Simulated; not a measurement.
# Settings and their price: amorphous Si (76 atoms)

Density of this cell: 2.24 g/cm³. The cell holds 76 atoms: 76 Si. Cell: a = 11.660 Å, b = 11.660 Å, c = 11.660 Å, α = 90.0°, β = 90.0°, γ = 90.0°. 76 atoms (76 Si) placed at random at 2.24 g/cm³, melted at 2500 K for 10 ps at fixed volume with the modified Tersoff potential (Kumagai, Izumi, Hara and Sakai, Comput. Mater. Sci. 39, 457 (2007)). Quenched from 2500 K to 100 K at 50 K/ps and fixed volume, annealed at 700 K for 50 ps, held 5 ps, then minimised at fixed cell.

Geometry: as built.

Reference run: Kohn-Sham DFT, PBE, PAW (set soft_2), plane waves, cutoff 420 eV, Γ point, fermi-dirac smearing of 0.025 eV.

```
r.m.s. force component                           : 0.2243 eV/Å
pressure                                         : -1.021 GPa
gap (highest filled to lowest empty level) : 0.0451 eV
SCF cycles                                       : 10
time                                             : 12 s on 4 threads of Arm Neoverse V2, shared host
```

In doubt: the hybrid run may have settled on a false gap or state (in some of the runs), so the values of those runs are not to be relied on; a hybrid run on one k-point (in some of the runs), which bears on gaps, levels and energies.

Q: Estimate how much each variant changes the results, and its time and memory.
- functional HSE06
- functional r2SCAN (500 eV)
- functional LDA
- functional HSE06, support functions
- functional PBE0
- functional PBEsol
- functional B3LYP
- magnetization.spin_polarized = true, scf.mixing.preconditioner = "kerker" and starting moments = "other"

Each row is set against the plane-wave reference (Kohn-Sham DFT, PBE, PAW (set soft_2), plane waves; r.m.s. force component 0.224 eV/Å). Energies are set beside the reference only for runs with its functional, potentials and electron count. Times are for 4 threads of Arm Neoverse V2, shared host. The reference's time includes grids, which some other runs skip.

```tsv
run	Δ force, r.m.s. (meV/Å)	share of r.m.s. force (%)	Δ energy (meV/atom)	Δ pressure (GPa)	cycles	time	host memory (GiB)
reference	-	-	-	-	10	12 s	1.4
functional HSE06	97.3	43.4	-	-1.62	65	5.1 min	3.9
functional r2SCAN (500 eV)	64.0	28.6	-	-1.17	10	39 s	3.9
functional LDA	29.6	13.2	-	-3.09	9	11 s	1.2
functional HSE06, support functions	97.4	43.4	-	-1.62	12	4.4 min	6.4
functional PBE0	110	48.9	-	-1.83	55	4.2 min	3.2
functional PBEsol	17.8	7.94	-	-1.77	10	11 s	1.4
functional B3LYP	153	68.3	-	1.17	86	6.6 min	4.0
magnetization.spin_polarized = true, scf.mixing.preconditioner = "kerker" and starting moments = "other"	3.08	1.37	-0.0073	-3.0e-4	20	33 s	2.3
```

Among the changes of functional, dispersion, potentials or spin set against this reference that can be judged, functional r2SCAN (500 eV) moves the forces most, by 64 meV/Å r.m.s. (29 %). Left aside, for changing more than the model or being in doubt: functional HSE06 (97 meV/Å), functional HSE06, support functions (97 meV/Å), functional PBE0 (110 meV/Å), functional B3LYP (153 meV/Å) and magnetization.spin_polarized = true, scf.mixing.preconditioner = "kerker" and starting moments = "other" (3.1 meV/Å). 

[Logs are printed without paths, hosts, clocks, repeated set-up lines and the standing remarks that a program may print on its own settings, such as how far it seeks lower states.]

[Hosts, paths, dates, database ids (printed as entryN), source tags and the programs' standing remarks are cut or masked in the printed files.]
